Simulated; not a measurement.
# Quasi-harmonic thermodynamics of EuO (Fm-3m)

Aim: the lattice, expansion, heat capacity and bulk modulus of EuO as it warms.

Method: DFT PBE+U, scalar-relativistic, plane waves, PAW.

Report form: the programs' logs are mostly left out.

### 1. The starting structure

Symmetry: Fm-3m, No. 225, cubic system. The conventional cell has a = 5.144 Å, b = 5.144 Å, c = 5.144 Å, α = 90.00°, β = 90.00°, γ = 90.00°. Nearest to Eu lie 6 O at 2.57 Å. Nearest to O lie 6 Eu at 2.57 Å. Farther neighbours and most contacts between anions are not listed.

### 2. Probe on a coarse mesh

Before spending time, one coarse run tells the gap and the pressure of the starting cell.

input.yaml reads:

```yaml
crystal:
  lattice:
    - [0.0, 2.57195, 2.57195]
    - [2.57195, 0.0, 2.57195]
    - [2.57195, 2.57195, 0.0]
  atoms:
    - { symbol: Eu, position: [0.0, 0.0, 0.0], spin: -7.0 }
    - { symbol: O, position: [0.5, 0.5, 0.5] }
kpoints:
  mp_grid: { grid: [6, 6, 6] }
hamiltonian:
  xc: pbe
  hubbard: { sites: [{ species: Eu, l: f, u_eff: 6.0 }] }
scf:
  occupations: { method: gaussian, width: 0.1 }
  lower_state_search: "off"
output:
  forces: true
  stress: true
  eigenvalues: true
  populations: true
magnetization:
  spin_polarized: true
```

On the command line:

```console
$ dft run input.yaml --threads 4 --pin off --max-ram 8192MiB --backend cpu --events-out ev --progress --plain --runs-dir out
```

Elapsed: 0.94 s, on 4 threads of Arm Neoverse V2, shared host; peak memory 0.31 GiB; 2.9 s of CPU time.

A gap read on the k-mesh alone can miss the band edges.

This step gave:

* magnetization: -7.000 μB
* absolute magnetization: 7.193 μB
* site moments: -6.755, 0.08322 μB
* pressure: 1.766 GPa
* volume per atom: 17.01 Å³
* gap on the k-mesh: 0.2885 eV
* gap by spin: 3.400, 0.2885 eV

Site moment by atom:

```csv
atom,site moment (μB)
Eu1,-6.75
O2,0.08
```

The start is under 1.8 GPa at this level and looks like an insulator or semiconductor on this mesh.

### 3. Relaxation

The vibrations must be taken about the equilibrium of this functional, not about the starting cell, so the structure is relaxed.

input.yaml, the sections that differ from step 2:

```yaml
crystal:
  lattice:
    - [0.0, 2.57195, 2.57195]
    - [2.57195, 0.0, 2.57195]
    - [2.57195, 2.57195, 0.0]
  atoms:
    - { symbol: Eu, position: [0.0, 0.0, 0.0], spin: -7.43 }
    - { symbol: O, position: [0.5, 0.5, 0.5] }
kpoints:
  mp_grid: { grid: [12, 12, 12] }
scf:
  occupations: { method: gaussian, width: 0.01 }
relax:
  adjacent_minimum: "off"
  f_tol: 0.005
  max_steps: 80
  cell: { stress_tol: 0.05 }
# hamiltonian, output, magnetization: as in step 2
```

The job ended after 7.1 s (4 threads; peak memory 0.44 GiB).

Relaxation path:

| step | energy less that of the first step (eV) | largest force component (eV/Å) | pressure (GPa) | volume (Å³) |
| --- | --- | --- | --- | --- |
| 1 | 0.0000 | 0.0000 | 1.71 | 34.03 |
| 2 | 0.0034 | 0.0000 | -1.57 | 35.27 |
| 3 | -0.0014 | 0.0000 | -0.04 | 34.66 |
| 4* | -0.0035 | 0.0000 | 0.04 | 34.66 |

Relaxation steps marked * repeat the geometry before them on a plane-wave basis chosen anew for their cell, so energy and pressure can jump there.

The run keeps the 48 symmetry operations that it works with, so distortions that break them were not tested.

```
conventional cell, symmetrised  before  after  change
                         a (Å)   5.144  5.176  +0.6 %
                         b (Å)   5.144  5.176  +0.6 %
                         c (Å)   5.144  5.176  +0.6 %
              volume (Å³/atom)   17.01  17.33  +1.9 %
```

Final coordinates:

```
Eu O
1.0
     0.00000    2.58788    2.58788
     2.58788    0.00000    2.58788
     2.58788    2.58788    0.00000
Eu O
1 1
Cartesian
  0.0000 0.0000 0.0000
  2.5879 2.5879 2.5879
```

This step gave:

```yaml
absolute_magnetization: 7.194 μB
site_moments: -6.763, 0.08397 μB
pressure: 0.03585 GPa
gap_on_the_k_mesh: 0.3880 eV
volume_per_atom: 17.33 Å³
gap_by_spin: 3.427, 0.3880 eV
```

The relaxation ends with a pressure of 0.04 GPa.

### 4. Relaxing to small residual forces and stress

The thresholds are tightened for a last relaxation ahead of the phonons, and where mesh or smearing change with them the cell follows.

input.yaml, the sections that differ from step 3:

```yaml
crystal:
  lattice:
    - [0.0, 2.587878361, 2.587878361]
    - [2.587878361, 0.0, 2.587878361]
    - [2.587878361, 2.587878361, 0.0]
  atoms:
    - { symbol: Eu, position: [0.0, 0.0, 0.0], spin: -7.44 }
    - { symbol: O, position: [0.5, 0.5, 0.5] }
relax:
  adjacent_minimum: "off"
  f_tol: 0.001
  max_steps: 60
  cell: { stress_tol: 0.01 }
# kpoints, hamiltonian, scf, output, magnetization: as in step 3
```

Wall time 6.6 s (4 threads); peak memory 0.43 GiB.

Little changed from the start: no atom moved by 0.005 Å and no cell edge by 0.1 %.

Numbers from this step:

- site moments: -6.763, 0.08396 μB
- pressure: 0.001429 GPa
- gap on the k-mesh: 0.3901 eV
- volume per atom: 17.34 Å³
- gap by spin: 3.428, 0.3901 eV

The residual pressure is 0.0014 GPa, small enough for phonons.

### 5. An input with a fault

This input was changed on purpose, to see how the program answers.

input.yaml, the sections that differ from step 4:

```yaml
crystal:
  lattice:
    - [0.0, 2.5882215639, 2.5882215639]
    - [2.5882215639, 0.0, 2.5882215639]
    - [2.5882215639, 2.5882215639, 0.0]
  atoms:
    - { symbol: Eu, position: [0.0, 0.0, 0.0], spin: -7.44 }
    - { symbol: O, position: [0.5, 0.5, 0.5] }
scf:
  occupations: { method: gaussian, width: 0.01 }
  max_iter: 80
output:
  eigenvalues: true
  populations: true
phonons:
  method: dfpt
  qmesh: [4, 4, 4]
  temperatures: { t_max: 500, t_step: -50 }
  thermal_expansion: {}
# kpoints, hamiltonian, magnetization: as in step 4
# relax: removed
```

The job ended after 0.02 s (4 threads; peak memory 0.032 GiB).

The input was rejected at the start.

The program's message: “Error: invalid value for `phonons.temperatures.t_step`: must be finite and > 0; got -50 K”

The fault put into the input: a negative temperature step.

### 6. Phonons on strained cells

The study relaxes the crystal at several strains, solves the phonons on some of them and minimises the free energy at each temperature (static energy, vibrations, the electrons in a metal, and PV under a set pressure); the q-mesh sets how far the force constants reach.

input.yaml, as its differences from that of step 5:

```diff
@@ -15,3 +15,3 @@
   occupations: { method: gaussian, width: 0.01 }
-  max_iter: 80
+  convergence: { dr2_threshold: 1.0e-10 }
 output:
@@ -23,4 +23,4 @@
   method: dfpt
-  qmesh: [4, 4, 4]
-  temperatures: { t_max: 500, t_step: -50 }
+  qmesh: [2, 2, 2]
+  temperatures: { t_max: 1200.0, t_step: 50 }
   thermal_expansion: {}
```

It took 14 min on 4 threads; peak memory 2.1 GiB.

This step gave:

| Property | Result |
| --- | --- |
| absolute magnetization | 7.193 μB |
| site moments | -6.764, 0.08390 μB |
| pressure | 0.01662 GPa |
| gap on the k-mesh | 0.3939 eV |
| gap by spin | 3.427, 0.3939 eV |
| volume expansion coefficient at 298 K | 55.59 1e-6/K |
| C_P at 298 K | 23.89 J/mol-atom/K |
| entropy at 298 K | 33.57 J/mol-atom/K |
| isothermal bulk modulus at 298 K | 76.78 GPa |
| Grüneisen parameter at 298 K | 1.960 |
| volume at 298 K | 17.65 Å³/atom |
| principal linear expansion coefficients at 298 K | 18.53, 18.53, 18.53 1e-6/K |

Strained cells of the study; zero-point energy where phonons were solved; the pressures are stresses at a fixed cutoff and can carry an offset from the finite basis. Expansion cells, by row:

```csv
cell,|a| (Å),|b| (Å),|c| (Å),V (Å³/atom),E - E_lowest (meV/atom),"pressure, compression positive (GPa)",gap (eV),zero-point energy (meV/atom)
1,3.66,3.66,3.66,17.34,0.003,-0.041,0.3939,-
2,3.69,3.69,3.69,17.76,2.575,-1.999,0.5176,-
3,3.631,3.631,3.631,16.93,2.761,2.136,0.2672,-
4,3.661,3.661,3.661,17.35,0,-0.076,0.3961,34.12
5,3.679,3.679,3.679,17.61,1.059,-1.324,0.4738,33.24
6,3.707,3.707,3.707,18.02,6.628,-3.091,0.5913,31.88
7,3.731,3.731,3.731,18.36,14.63,-4.413,0.6859,30.74
8,3.755,3.755,3.755,18.72,25.57,-5.622,0.7785,29.59
9,3.779,3.779,3.779,19.07,39.31,-6.724,0.869,28.43
10,3.624,3.624,3.624,16.83,4.219,2.679,0.237,-
11,3.643,3.643,3.643,17.09,1.025,1.257,0.3171,-
12,3.809,3.809,3.809,19.54,60.35,-7.969,0.9727,-
13,3.807,3.807,3.807,19.51,58.92,-7.896,0.9728,27.01
```

Quasi-harmonic; a, b, c are the run's own cell vectors. Expansion, by row:

```
T (K)  a (Å)  b (Å)  c (Å)  alpha (deg)  beta (deg)  gamma (deg)  cell volume (Å³/cell)  alpha_a (1e-6/K)  alpha_b (1e-6/K)  alpha_c (1e-6/K)  alpha_V (1e-6/K)  C_P (J/mol-atom/K)  C_V (J/mol-atom/K)  S (J/mol-atom/K)  B_T (GPa)  B_S (GPa)  Grueneisen  extrapolation  fit error (1e-6/K)
    0  3.668  3.668  3.668           60          60           60                   34.9                 0                 0                 0                 0                   0                   0                 0      84.31      84.31           -              0                   0
   50  3.669  3.669  3.669           60          60           60                  34.91              5.66              5.66              5.66             16.99                7.44               7.427             3.825      83.92      84.06       2.018              0                0.15
  100   3.67   3.67   3.67           60          60           60                  34.96             11.28             11.28             11.28             33.84               15.06               14.96             11.54      82.77      83.32       1.971              0                0.06
  150  3.673  3.673  3.673           60          60           60                  35.03             14.45             14.45             14.45             43.34               19.33               19.08             18.54      81.35      82.38       1.949              0                0.25
  200  3.675  3.675  3.675           60          60           60                  35.11             16.31             16.31             16.31             48.92               21.65               21.25             24.45      79.85      81.37       1.944              0                0.39
  250  3.679  3.679  3.679           60          60           60                   35.2             17.57             17.57             17.57             52.72               23.02               22.45             29.44       78.3      80.31       1.949              0                0.48
298.1  3.682  3.682  3.682           60          60           60                  35.29             18.53             18.53             18.53             55.59               23.89               23.14             33.57      76.78      79.27        1.96              0                0.49
  300  3.682  3.682  3.682           60          60           60                   35.3             18.56             18.56             18.56             55.69               23.92               23.16             33.72      76.72      79.23        1.96              0                0.49
  350  3.685  3.685  3.685           60          60           60                   35.4             19.43             19.43             19.43             58.28               24.57               23.62             37.46      75.08      78.11       1.975              0                0.43
  400  3.689  3.689  3.689           60          60           60                   35.5             20.25             20.25             20.25             60.74               25.08               23.92             40.77      73.39      76.95       1.992              0                0.32
  450  3.693  3.693  3.693           60          60           60                  35.61             21.06             21.06             21.06             63.19               25.52               24.14             43.76      71.63      75.73       2.011              0                0.17
  500  3.697  3.697  3.697           60          60           60                  35.73             21.92             21.92             21.92             65.76               25.92               24.29             46.47      69.78      74.44       2.032              0                0.17
  550  3.701  3.701  3.701           60          60           60                  35.85             22.84             22.84             22.84             68.52                26.3               24.41             48.95      67.81      73.06       2.054              0                0.45
  600  3.705  3.705  3.705           60          60           60                  35.97             23.86             23.86             23.86             71.58               26.69                24.5             51.26       65.7      71.57       2.079              0                0.74
  650   3.71   3.71   3.71           60          60           60                   36.1             25.02             25.02             25.02             75.07                27.1               24.57             53.41      63.42      69.94       2.106              0                1.05
  700  3.715  3.715  3.715           60          60           60                  36.24             26.38             26.38             26.38             79.13               27.54               24.63             55.43      60.93      68.14       2.136              0                1.34
  750   3.72   3.72   3.72           60          60           60                  36.39                28                28                28             83.99               28.05               24.68             57.35      58.18      66.13        2.17              0                1.56
  800  3.725  3.725  3.725           60          60           60                  36.55                30                30                30                90               28.65               24.72             59.18      55.11      63.87       2.208              0                1.63
  850  3.731  3.731  3.731           60          60           60                  36.72             32.56             32.56             32.56             97.68               29.38               24.75             60.94      51.62      61.28       2.253              0                 1.4
  900  3.737  3.737  3.737           60          60           60                  36.91                36                36                36               108               30.34               24.78             62.64       47.6      58.26       2.305              0                0.71
  950  3.744  3.744  3.744           60          60           60                  37.12             40.94             40.94             40.94             122.8               31.67               24.81             64.32      42.83      54.68        2.37              0                1.48
 1000  3.753  3.753  3.753           60          60           60                  37.37             48.83             48.83             48.83             146.5               33.76               24.83             65.99      36.97      50.26       2.454              0                6.34
 1050  3.763  3.763  3.763           60          60           60                  37.68             64.28             64.28             64.28             192.8               37.81               24.86             67.72      29.23      44.47       2.574              0               20.07
 1100  3.779  3.779  3.779           60          60           60                  38.16             119.3             119.3             119.3               358                52.2               24.88             69.72      16.87      35.39       2.789              0                82.3
```

Table of expansion coefficient by temperature; values in 1e-6/K:

```csv
temperature (K),volume,principal 1
0,0,0
50,17.0,5.66
100,33.8,11.3
150,43.3,14.4
200,48.9,16.3
250,52.7,17.6
298,55.6,18.5
300,55.7,18.6
350,58.3,19.4
400,60.7,20.2
450,63.2,21.1
500,65.8,21.9
550,68.5,22.8
600,71.6,23.9
650,75.1,25.0
700,79.1,26.4
750,84.0,28
800,90,30
850,97.7,32.6
900,108,36
950,123,40.9
1000,146,48.8
1050,193,64.3
1100,358,119
```

At 298 K the volume expansion is 55.6 × 10⁻⁶/K and B_T is 76.8 GPa. The log warns that this q-mesh is too narrow, so the figure can be far off. The program raised the cutoff to 487.2 eV by itself: with no cutoff typed, the study takes about 1.16 times the default for its relaxations and scales it with the volume for the phonons.

### 7. The quasi-harmonic study, q-mesh 4×4×4

Thermal expansion follows from how the free energy of the vibrations (and of the electrons in a metal) changes with strain, so the program makes strained cells, their phonons and a fit in one run.

input.yaml, as its differences from that of step 6:

```diff
@@ -23,3 +23,3 @@
   method: dfpt
-  qmesh: [2, 2, 2]
+  qmesh: [4, 4, 4]
   temperatures: { t_max: 1200.0, t_step: 50 }
```

Elapsed: 42 min, on 4 threads; peak memory 5.9 GiB.

The run was cut off at its time limit.

### 8. Outcome

* settings of these figures: PBE+U, 487.2 eV, k 12×12×12, q 2×2×2
* volume expansion coefficient at 298 K: 55.59 1e-6/K
* C_P at 298 K: 23.89 J/mol-atom/K
* entropy at 298 K: 33.57 J/mol-atom/K
* isothermal bulk modulus at 298 K: 76.78 GPa
* Grüneisen parameter at 298 K: 1.960
* volume at 298 K: 17.65 Å³/atom
* principal linear expansion coefficients at 298 K: 18.53, 18.53, 18.53 1e-6/K

What this shows: Near room temperature EuO expands by 55.6 × 10⁻⁶/K in volume by PBE+U, with C_P = 23.9 J/(mol K) per mole of atoms and B_T = 76.8 GPa. At some temperatures (first at 1000 K) the program's own estimate of the fit error is large against the linear coefficients, so those rows are unreliable. The q-mesh is coarse, and the expansion can converge slowly with it. Between 298.15 and 1100 K the bulk modulus falls by 78 % and the Grüneisen parameter grows; in this range the quasi-harmonic approximation, which lacks anharmonicity at fixed volume, tends to overshoot. C_P at room temperature is 96 % of the classical 3R an atom; C_V is 93 %, and the rest is expansion work. Above 1100 K the study finds no volume of rest, and gives nothing there: the quasi-harmonic free energy has lost its minimum, and the figures just below are already near that breakdown. The program warned that the q-mesh is narrow for a crystal with a gap, so the expansion can be far off. The magnetic or orbital state was not searched exhaustively and may not be the lowest.

[Logs are printed without paths, hosts, clocks, repeated set-up lines and the standing remarks that a program may print on its own settings, such as how far it seeks lower states.]

[Hosts, paths, dates, database ids (printed as entryN), source tags and the programs' standing remarks are cut or masked in the printed files.]

[A step with changed settings may run another functional than the one named; its input shows which.]
